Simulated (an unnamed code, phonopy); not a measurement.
## AlAs: gap against volume, fitted and tested on a withheld row

System: AlAs, 1 Al and 1 As in the cell, space group F-43m. From the study “AlAs (F-43m): phonons against volume”.

Method: DFT LDA, scalar-relativistic, plane waves, PAW (unnamed code). Settings shared by all rows: cutoff 420 eV. The log warns that the k-mesh is coarse for the response calculation and asks for a check on a denser one.

Results; the value marked ? is withheld:

| volume (Å³/atom) | gap (eV) |
| --- | --- |
| 21.627 | 1.271 |
| 21.961 | ? |
| 22.296 | 1.323 |
| 22.63 | 1.348 |
| 22.965 | 1.371 |
| 23.411 | 1.401 |

Q: Choose a law, fit it, and give the withheld gap (volume = 21.961 Å³/atom).

**Law.** While the same band edges bound the gap, it moves smoothly with the deformation; a parabola in u = ln(V/22.63) holds the slope and its change. In symbols, E_g = c0 + c1 u + c2 u², with gap in eV.

**Fit.** Least squares on 5 rows gives c0 = 1.34767, c1 = 1.62274 and c2 = -1.522.

| volume (Å³/atom) | u | computed | fit | computed − fit |
| --- | --- | --- | --- | --- |
| 21.627 | -0.045334 | 1.271 | 1.2710 | 0.0000 |
| 22.296 | -0.014869 | 1.323 | 1.3232 | -0.0002 |
| 22.63 | 0 | 1.348 | 1.3477 | 0.0003 |
| 22.965 | 0.014695 | 1.371 | 1.3712 | -0.0002 |
| 23.411 | 0.03393 | 1.401 | 1.4010 | 0.0000 |

The slope at u = 0 is 1.62 eV per unit of ln V, the volume deformation potential of the gap.

**Prediction.** At volume = 21.961 Å³/atom, u = -0.030008, so the law predicts 1.2976 eV. The computed value is 1.298 eV, within one unit of its last digit of the prediction. The row lies between fitted rows, so this is an interpolation. The miss is of the size of the rounding of the printed values.

Wall times in the study that this comes from, which may hold more runs than are used here (unnamed code, LDA, AlAs, 2 atoms, cutoff 420 eV), all on 4 threads of Arm Neoverse V1, shared host:

| run | k-mesh | q-mesh | runs | wall time |
| --- | --- | --- | --- | --- |
| SCF | 6×6×6 | – | 1 | 0.99 s |
| cell relaxation | 8×8×8 | – | 2 | 1.9 to 2.5 s each |
| DFPT phonons | 8×8×8 | 4×4×4 | 6 | 81 to 84 s each |
| SCF | 8×8×8 | – | 5 | 0.62 to 1.1 s each |

[Hosts, paths, dates, database ids (printed as entryN), source tags and the programs' standing remarks are cut or masked in the printed files.]

[A step with changed settings may run another functional than the one named; its input shows which.]
